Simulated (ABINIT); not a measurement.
# PtSeS (P3m1): a self-consistent loop beyond G0W0, cycle by cycle

Wanted: G0W0 and self-consistent gaps of PtSeS (P3m1), with the cost of the cycles.

Main program and level: ABINIT 10.8.3; LDA and many-body steps on it, plane waves.

**1. Set-up**

Symmetry: P3m1, No. 156, trigonal system. The conventional cell has a = 3.682 Å, b = 3.682 Å, c = 5.426 Å, α = 90.00°, β = 90.00°, γ = 120.00°. Pt has 3 S at 2.44 Å and 3 Se at 2.51 Å nearest. Se has 3 Pt at 2.51 Å nearest. Nearest to S lie 3 Pt at 2.44 Å. Farther neighbours and most contacts between anions are not listed.

The cell and positions are those that the Materials Project relaxed with its own functionals (PBE, PBE+U or r2SCAN), kept fixed. Spin-orbit coupling is left out unless a step names it.

**2. Empty states on the mesh, 3×3×2 mesh, 72 bands**

This step: ABINIT 10.8.3; DFT, LDA, plane waves, norm-conserving pseudopotentials.

The sums over transitions need many empty states on a uniform mesh; this step solves for them.

The input, run.abi:

```
acell 3*1.0 Angstrom
rprim 
  3.682483399834 -0.000000000008 0.000000000000
  -1.841241699910 3.189124173275 0.000000000000
  0.000000000000 0.000000000000 5.426380000000
ntypat 3
znucl 78 34 16
natom 3
typat 1 2 3
xred 
  0.333333333333 0.666666666667 0.008069000000
  -0.000000000000 0.000000000000 0.761670000000
  0.666666666667 0.333333333333 0.230261000000
pp_dirpath "pseudos"
pseudos "Pt.upf, Se.upf, S.upf"
ecut 48
ngkpt 3 3 2
nshiftk 1
shiftk 0 0 0
kptopt 1
chksymbreak 0
iscf -2
irdden 1
istwfk *1
nband 72
nbdbuf 6
tolwfr 1e-09
nstep 60
prtvol 0
indata_prefix "in"
outdata_prefix "out"
tmpdata_prefix "tmp"
```

On the command line:

```
$ OMP_NUM_THREADS=1 mpirun -n 4 abinit run.abi > log
```

Numbers of over 12 decimals in the logs are rounded to 6 here.

The program printed:

```text
.Version 10.8.3 of ABINIT. v10.8.2 released Aug 2026.

 Symmetries : space group P3 m 1 (#156); Bravais hP (primitive hexag.)
[... echo of the input left out ...]
== DATASET  1 ==================================================================
-   mpi_nproc: 4, omp_nthreads: 1 (-1 if OMP is not activated)

--- !DatasetInfo
iteration_state: {dtset: 1, }
dimensions: {natom: 3, nkpt: 6, mband: 72, nsppol: 1, nspinor: 1, nspden: 1, mpw: 6848, }
cutoff_energies: {ecut:  48.0, pawecutdg:  -1.0, }
[...]
1.39111    1.39111    1.48519    1.48519    1.49907    1.55246    1.56929    1.56929
   1.57263    1.63114    1.66271    1.70093    1.70093    1.72360    1.75440    1.79193
 prteigrs : prtvol=0 or 1, do not print more k-points.

== END DATASET(S) ==============================================================
================================================================================

 -outvars: echo values of variables after computation  --------
            nband          72
             nkpt           6
          spgroup         156
 [... the other variables as echoed above ...]

 Calculation completed.
```

The job ended after 45 s (4 MPI ranks of Intel Xeon Platinum 8259CL at 2.50GHz (Skylake/Cascade Lake), shared host; peak memory 0.38 GiB; 3 min of CPU time).

Numbers from this step:

| Quantity | Value |
| --- | --- |
| gap | 0.3883 eV |
| k of the valence top | 0, 0, 0 |
| k of the conduction bottom | 0.3333, 0.3333, 0 |
| least direct gap | 1.697 eV |
| k points computed | 6 |
| lowest point of the top converged band, above the valence top | 35.50 eV |

On this mesh the gap is 0.388 eV.

The density comes from a self-consistent run that is not shown.

**3. Screening, 3×3×2 mesh, 66 bands, screening to 106.1 eV**

The RPA dielectric matrix is built and inverted for each q.

This step: RPA screening on LDA, plane waves, norm-conserving pseudopotentials.

run.abi, as its differences from that of step 2:

```diff
@@ -21,10 +21,11 @@
 chksymbreak 0
-iscf -2
-irdden 1
 istwfk *1
-nband 72
-nbdbuf 6
-tolwfr 1e-09
-nstep 60
-prtvol 0
+occopt 1
+irdwfk 1
+optdriver 3
+nband 66
+ecuteps 3.9
+inclvkb 2
+awtr 1
+symchi 1
 indata_prefix "in"
```

The program printed:

```text
.Version 10.8.3 of ABINIT. v10.8.2 released Aug 2026.

 Symmetries : space group P3 m 1 (#156); Bravais hP (primitive hexag.)
[... echo of the input left out ...]
== DATASET  1 ==================================================================
-   mpi_nproc: 4, omp_nthreads: 1 (-1 if OMP is not activated)

--- !DatasetInfo
iteration_state: {dtset: 1, }
dimensions: {natom: 3, nkpt: 6, mband: 66, nsppol: 1, nspinor: 1, nspden: 1, mpw: 6848, }
cutoff_energies: {ecut:  48.0, pawecutdg:  -1.0, }
electrons: {nelect:   4.80000000E+01, charge:   0.00000000E+00, occopt:   1.00000000E+00, tsmear:   1.00000000E-02, }

 SCREENING: Calculation of the susceptibility and dielectric matrices

 Based on a program developped by R.W. Godby, V. Olevano, G. Onida, and L. Reining.
 Incorporated in ABINIT by V. Olevano, G.-M. Rignanese, and M. Torrent.
.Using double precision arithmetic ; gwpc =  8

[... cell and pseudopotentials left out ...]
--------------------------------------------------------------------------------

 ==== K-mesh for the wavefunctions ====
 Number of points in the irreducible wedge :     6
[... list of points left out ...]
 Together with  6 symmetry operations and time-reversal symmetry
 yields    18 points in the full Brillouin Zone.

 ==== Q-mesh for the screening function ====
 Number of points in the irreducible wedge :     6
[... list of points left out ...]
 Together with  6 symmetry operations and time-reversal symmetry
 yields    18 points in the full Brillouin Zone.

 setmesh: FFT mesh size selected  =    25x   25x   45
          total number of points  =        28125

 vcoul_init : cutoff-mode = AUXILIARY_FUNCTION
 q-points for optical limit:   1
     1)      0.000010    0.000020    0.000030

- screening: taking advantage of time-reversal symmetry
- Maximum band index for partially occupied states nbvw = 24
- Remaining bands to be divided among processors   nbcw = 42
- Number of bands treated by each node ~10

 Number of electrons calculated from density =   48.0000; Expected =   48.0000
 average of density, n =  0.111615
 r_s =    1.2884
 omega_plasma =   32.2268 [eV]

 calculating chi0 at frequencies [eV] :
  1    0.000000E+00    0.000000E+00
  2    0.000000E+00    3.222676E+01

--------------------------------------------------------------------------------
  q-point number  1        q = ( 0.000000, 0.000000, 0.000000) [r.l.u.]
--------------------------------------------------------------------------------
[... chi0 elements left out ...]
 For q-point:  0.000010 0.000020 0.000030
  dielectric constant =  12.8279
  dielectric constant without local fields =  15.6219

  Average fulfillment of the sum rule on Im[epsilon] for q-point    1 :     34.79  [%]
[... wings left out ...]
  q-point number  2        q = ( 0.333333, 0.000000, 0.000000) [r.l.u.]
--------------------------------------------------------------------------------
[... chi0 elements left out ...]
  Average fulfillment of the sum rule on Im[epsilon] for q-point    2 :     41.63  [%]

 [... 4 further q-points ...]
```

Wall time 21 s (4 MPI ranks); peak memory 0.96 GiB; 81 s of CPU time.

This step gave:

```yaml
eps_infinity_with_local_fields_on_this_mesh_along_the_program_s_q_direction: 12.83
the_same_without_local_fields: 15.62
plasma_frequency: 32.23 eV
plane_waves_in_the_screening_matrix: 159
```

Local fields lower ε∞ by 18 %. On a Γ-centred mesh this coarse the value itself is usually too large, while a short band sum pulls it down.

**4. G0W0**

The self-energy is evaluated for the states that the input lists, and the levels follow from it, in one-shot runs by the linearised quasiparticle equation.

This step: G0W0 on LDA, plane waves, norm-conserving pseudopotentials.

run.abi, as its differences from that of step 3:

```diff
@@ -24,8 +24,17 @@
 irdwfk 1
-optdriver 3
+optdriver 4
 nband 66
+gwcalctyp 0
+ecutsigx 48
+symsigma 1
+nkptgw 2
+kptgw 
+  0.0000000000 0.0000000000 0.0000000000
+  0.3333333333 0.3333333333 0.0000000000
+bdgw 
+  22 26
+  23 26
 ecuteps 3.9
-inclvkb 2
-awtr 1
-symchi 1
+irdscr 1
+ppmodel 1
 indata_prefix "in"
```

The program printed:

```text
.Version 10.8.3 of ABINIT. v10.8.2 released Aug 2026.

 Symmetries : space group P3 m 1 (#156); Bravais hP (primitive hexag.)
[... echo of the input left out ...]
== DATASET  1 ==================================================================
-   mpi_nproc: 4, omp_nthreads: 1 (-1 if OMP is not activated)

--- !DatasetInfo
iteration_state: {dtset: 1, }
dimensions: {natom: 3, nkpt: 6, mband: 66, nsppol: 1, nspinor: 1, nspden: 1, mpw: 6848, }
cutoff_energies: {ecut:  48.0, pawecutdg:  -1.0, }
electrons: {nelect:   4.80000000E+01, charge:   0.00000000E+00, occopt:   1.00000000E+00, tsmear:   1.00000000E-02, }

 SIGMA: Calculation of the GW corrections

 Based on a program developped by R.W. Godby, V. Olevano, G. Onida, and L. Reining.
 Incorporated in ABINIT by V. Olevano, G.-M. Rignanese, and M. Torrent.
.Using double precision arithmetic ; gwpc =  8

[... cell and pseudopotentials left out ...]
--------------------------------------------------------------------------------

 ==== K-mesh for the wavefunctions ====
 Number of points in the irreducible wedge :     6
[... list of points left out ...]
 Together with  6 symmetry operations and time-reversal symmetry
 yields    18 points in the full Brillouin Zone.

 ==== Q-mesh for screening function ====
 Number of points in the irreducible wedge :     6
[... list of points left out ...]
 Together with  6 symmetry operations and time-reversal symmetry
 yields    18 points in the full Brillouin Zone.

 vcoul_init : cutoff-mode = AUXILIARY_FUNCTION
 q-points for optical limit:   1
     1)      0.000010    0.000020    0.000030
 setmesh: FFT mesh size selected  =    40x   40x   64
          total number of points  =       102400

 Number of electrons calculated from density =   48.0000; Expected =   48.0000
 average of density, n =  0.111615
 r_s =    1.2884
 omega_plasma =   32.2268 [eV]

 === KS Band Gaps ===
  >>>> For spin  1
   Minimum direct gap =   1.6971 [eV], located at k-point      :   0.3333  0.3333  0.0000
   Fundamental gap    =   0.3882 [eV], Top of valence bands at :   0.0000  0.0000  0.0000
                                       Bottom of conduction at :   0.3333  0.3333  0.0000
 SIGMA fundamental parameters:
 PLASMON POLE MODEL  1
 number of plane-waves for SigmaX                 6775
 number of plane-waves for SigmaC and W            159
 number of plane-waves for wavefunctions          6775
 number of bands                                    66
 number of independent spin polarizations            1
 number of spinorial components                      1
 number of k-points in IBZ                           6
 number of q-points in IBZ                           6
 number of symmetry operations                       6
 number of k-points in BZ                           18
 number of q-points in BZ                           18
 number of frequencies for dSigma/dE                 9
 frequency step for dSigma/dE [eV]                0.25
 number of omega for Sigma on real axis              0
 max omega for Sigma on real axis  [eV]           0.00
 zcut for avoiding poles [eV]                     0.10

 EPSILON^-1 parameters (SCR file):
 dimension of the eps^-1 matrix on file            159
 dimension of the eps^-1 matrix used               159
 number of plane-waves for wavefunctions          6775
 number of bands                                    66
 number of q-points in IBZ                           6
 number of frequencies                               2
 number of real frequencies                          1
 number of imag frequencies                          1

 matrix elements of self-energy operator (all in [eV])

 Perturbative Calculation

--- !SelfEnergy_ee
iteration_state: {dtset: 1, }
kpoint     : [   0.000,    0.000,    0.000, ]
spin       : 1
KS_gap     :    1.982
QP_gap     :    2.813
Delta_QP_KS:    0.831
data: !SigmaeeData |
     Band     E0 <VxcDFT>   SigX SigC(E0)      Z dSigC/dE  Sig(E)    E-E0       E
       22   5.895 -14.626 -16.282   2.013   0.790  -0.266 -14.344   0.282   6.177
       23   5.895 -14.626 -16.282   2.013   0.790  -0.266 -14.344   0.282   6.177
       24   6.746 -14.348 -15.347   1.455   0.786  -0.272 -13.990   0.358   7.105
       25   8.728 -17.206 -13.455  -2.248   0.792  -0.263 -16.016   1.190   9.918
       26   8.728 -17.206 -13.455  -2.248   0.792  -0.263 -16.016   1.190   9.918

--- !SelfEnergy_ee
iteration_state: {dtset: 1, }
kpoint     : [   0.333,    0.333,    0.000, ]
spin       : 1
KS_gap     :    1.697
QP_gap     :    2.420
Delta_QP_KS:    0.723
data: !SigmaeeData |
     Band     E0 <VxcDFT>   SigX SigC(E0)      Z dSigC/dE  Sig(E)    E-E0       E
       23   5.211 -17.896 -20.958   3.732   0.785  -0.274 -17.370   0.526   5.738
       24   5.437 -17.535 -20.750   3.741   0.781  -0.281 -17.124   0.411   5.848
       25   7.135 -17.021 -13.337  -2.257   0.795  -0.259 -15.888   1.133   8.268
       26   7.438 -16.935 -13.182  -2.344   0.794  -0.259 -15.816   1.119   8.557

== END DATASET(S) ==============================================================
================================================================================

 -outvars: echo values of variables after computation  --------
           etotal      0.0000000000E+00
            nband          66
             nkpt           6
          spgroup         156
 [... the other variables as echoed above ...]

 Calculation completed.
```

Elapsed: 7.7 s, on 4 MPI ranks; peak memory 0.68 GiB; 30 s of CPU time.

This step gave:

```yaml
g0w0_gap_on_the_points_computed: 1.163 eV
starting_gap_on_the_mesh: 0.3883 eV
k_of_the_valence_top: 0, 0, 0
k_of_the_conduction_bottom: 0.3333, 0.3333, 0
z_at_the_valence_top: 0.786
z_at_the_conduction_bottom: 0.795
least_direct_g0w0_gap_on_the_computed_points: 2.420 eV
```

The gap on the mesh goes from 0.39 eV to 1.16 eV, a correction of +0.77 eV.

**5. evGW0, cycle 1**

This step: evGW0 on LDA, plane waves, norm-conserving pseudopotentials.

run.abi, as its differences from that of step 4:

```diff
@@ -26,12 +26,20 @@
 nband 66
-gwcalctyp 0
+gwcalctyp 10
 ecutsigx 48
 symsigma 1
-nkptgw 2
+nkptgw 6
 kptgw 
   0.0000000000 0.0000000000 0.0000000000
+  0.3333333333 0.0000000000 0.0000000000
   0.3333333333 0.3333333333 0.0000000000
+  0.0000000000 0.0000000000 0.5000000000
+  0.3333333333 0.0000000000 0.5000000000
+  0.3333333333 0.3333333333 0.5000000000
 bdgw 
-  22 26
-  23 26
+  16 28
+  16 28
+  16 28
+  16 28
+  16 28
+  16 28
 ecuteps 3.9
```

The program printed:

```text
.Version 10.8.3 of ABINIT. v10.8.2 released Aug 2026.

 Symmetries : space group P3 m 1 (#156); Bravais hP (primitive hexag.)
[... echo of the input left out ...]
== DATASET  1 ==================================================================
-   mpi_nproc: 4, omp_nthreads: 1 (-1 if OMP is not activated)

--- !DatasetInfo
iteration_state: {dtset: 1, }
dimensions: {natom: 3, nkpt: 6, mband: 66, nsppol: 1, nspinor: 1, nspden: 1, mpw: 6848, }
cutoff_energies: {ecut:  48.0, pawecutdg:  -1.0, }
electrons: {nelect:   4.80000000E+01, charge:   0.00000000E+00, occopt:   1.00000000E+00, tsmear:   1.00000000E-02, }

 SIGMA: Calculation of the GW corrections

 Based on a program developped by R.W. Godby, V. Olevano, G. Onida, and L. Reining.
 Incorporated in ABINIT by V. Olevano, G.-M. Rignanese, and M. Torrent.
.Using double precision arithmetic ; gwpc =  8

[... cell and pseudopotentials left out ...]
--------------------------------------------------------------------------------

 ==== K-mesh for the wavefunctions ====
 Number of points in the irreducible wedge :     6
[... list of points left out ...]
 Together with  6 symmetry operations and time-reversal symmetry
 yields    18 points in the full Brillouin Zone.

 ==== Q-mesh for screening function ====
 Number of points in the irreducible wedge :     6
[... list of points left out ...]
 Together with  6 symmetry operations and time-reversal symmetry
 yields    18 points in the full Brillouin Zone.

 vcoul_init : cutoff-mode = AUXILIARY_FUNCTION
 q-points for optical limit:   1
     1)      0.000010    0.000020    0.000030
 setmesh: FFT mesh size selected  =    40x   40x   64
          total number of points  =       102400

 Number of electrons calculated from density =   48.0000; Expected =   48.0000
[...]
KS_gap     :    2.016
QP_gap     :    2.769
Delta_QP_KS:    0.753
data: !SigmaeeData |
     Band     E_DFT   <VxcDFT>   E(N-1)  <Hhartree>   SigX  SigC[E(N-1)]    Z     dSigC/dE  Sig[E(N)]  DeltaE  E(N)_pert E(N)_diago
[...]
--- !SelfEnergy_ee
iteration_state: {dtset: 1, }
kpoint     : [   0.333,    0.333,    0.500, ]
spin       : 1
KS_gap     :    3.308
QP_gap     :    3.947
Delta_QP_KS:    0.639
data: !SigmaeeData |
     Band     E_DFT   <VxcDFT>   E(N-1)  <Hhartree>   SigX  SigC[E(N-1)]    Z     dSigC/dE  Sig[E(N)]  DeltaE  E(N)_pert E(N)_diago
[...]
27    12.975   -14.180    12.975    27.155    -8.108    -4.423     0.791    -0.263   -12.875     1.305    14.280    14.624
       28    13.977   -11.281    13.977    25.259    -5.787    -4.376     0.810    -0.235   -10.376     0.905    14.883    15.095

 New Fermi energy :        2.896471E-01 Ha ,    7.881698E+00 eV

 === QP Band Gaps ===
  >>>> For spin  1
   Minimum direct gap =   2.5977 [eV], located at k-point      :   0.3333  0.3333  0.0000
   Fundamental gap    =   1.3586 [eV], Top of valence bands at :   0.0000  0.0000  0.0000
                                       Bottom of conduction at :   0.3333  0.3333  0.0000

 writing QP data on file : out_QPS

 Convergence of QP corrections
 >>>>> For spin  1 <<<<<
.  kptgw no:  1; Maximum DeltaE = (********  -0.000) for band index: 11
.  kptgw no:  2; Maximum DeltaE = (   0.358  -0.000) for band index: 11
.  kptgw no:  3; Maximum DeltaE = (   0.380   0.000) for band index: 10
.  kptgw no:  4; Maximum DeltaE = (   1.119   0.000) for band index: 13
.  kptgw no:  5; Maximum DeltaE = (   0.264   0.000) for band index: 11
.  kptgw no:  6; Maximum DeltaE = (   1.110  -0.000) for band index: 12

== END DATASET(S) ==============================================================
================================================================================

 -outvars: echo values of variables after computation  --------
           etotal      0.0000000000E+00
            nband          66
             nkpt           6
          spgroup         156
 [... the other variables as echoed above ...]

 Calculation completed.
```

Run time: 37 s. Hardware: 4 MPI ranks; peak memory 1.2 GiB; 2.5 min of CPU time.

This step gave:

| Property | Result |
| --- | --- |
| quasiparticle gap on the mesh | 1.359 eV |
| gap of the density functional on the mesh | 0.3883 eV |
| k of the valence top | 0, 0, 0 |
| k of the conduction bottom | 0.3333, 0.3333, 0 |
| Z at the valence top | 0.786 |
| Z at the conduction bottom | 0.795 |
| least direct quasiparticle gap on the computed points | 2.598 eV |

Against G0W0 in ABINIT (3×3×2 mesh, 66 bands, screening to 106.1 eV, Godby-Needs plasmon pole), the gap moves by +0.196 eV. This first cycle still uses the starting levels; it takes the full correction, at all points of the mesh, and its linearised value is 1.163 eV.

**6. evGW0, cycle 2**

The corrected levels of the last cycle go back in.

run.abi, as its differences from that of step 5:

```diff
@@ -47,2 +47,3 @@
 ppmodel 1
+irdqps 1
 indata_prefix "in"
```

The program printed:

```text
.Version 10.8.3 of ABINIT. v10.8.2 released Aug 2026.

 Symmetries : space group P3 m 1 (#156); Bravais hP (primitive hexag.)
[... echo of the input left out ...]
== DATASET  1 ==================================================================
-   mpi_nproc: 4, omp_nthreads: 1 (-1 if OMP is not activated)

--- !DatasetInfo
iteration_state: {dtset: 1, }
dimensions: {natom: 3, nkpt: 6, mband: 66, nsppol: 1, nspinor: 1, nspden: 1, mpw: 6848, }
cutoff_energies: {ecut:  48.0, pawecutdg:  -1.0, }
[...]
.  kptgw no:  4; Maximum DeltaE = (  -0.091   0.000) for band index: 13
.  kptgw no:  5; Maximum DeltaE = (   0.026  -0.000) for band index: 11
.  kptgw no:  6; Maximum DeltaE = (  -0.099  -0.000) for band index: 12

== END DATASET(S) ==============================================================
================================================================================

 -outvars: echo values of variables after computation  --------
           etotal      0.0000000000E+00
            nband          66
             nkpt           6
          spgroup         156
 [... the other variables as echoed above ...]

 Calculation completed.
```

Wall time 37 s (4 MPI ranks); peak memory 1.2 GiB.

This step gave:

| Property | Result |
| --- | --- |
| quasiparticle gap on the mesh | 1.219 eV |
| gap of the density functional on the mesh | 0.3883 eV |
| k of the valence top | 0, 0, 0 |
| k of the conduction bottom | 0.3333, 0.3333, 0 |
| least direct quasiparticle gap on the computed points | 2.483 eV |

Against the cycle before, the gap moves by −0.140 eV.

[end of part 1 of 3]

[Paths, hosts, dates, memory and timing lines, banners, echoed tables and standing remarks are left out of the program output.]

[Logs are printed without paths, hosts, clocks, repeated set-up lines and the standing remarks that a program may print on its own settings, such as how far it seeks lower states.]

[Runs of the session that timed out or met a known fault of the program may be left out.]

[Hosts, paths, dates, database ids (printed as entryN), source tags and the programs' standing remarks are cut or masked in the printed files.]

[G0W0 gaps are taken among the corrected bands and points alone; a level outside them can change the order at an edge.]

[Where the unnamed code stands beside ABINIT at settings called matched, ABINIT's density can come from a denser mesh and the files from another edition; pairs whose starting gaps differed by over 0.03 eV were left out, so agreement reads better than it is.]
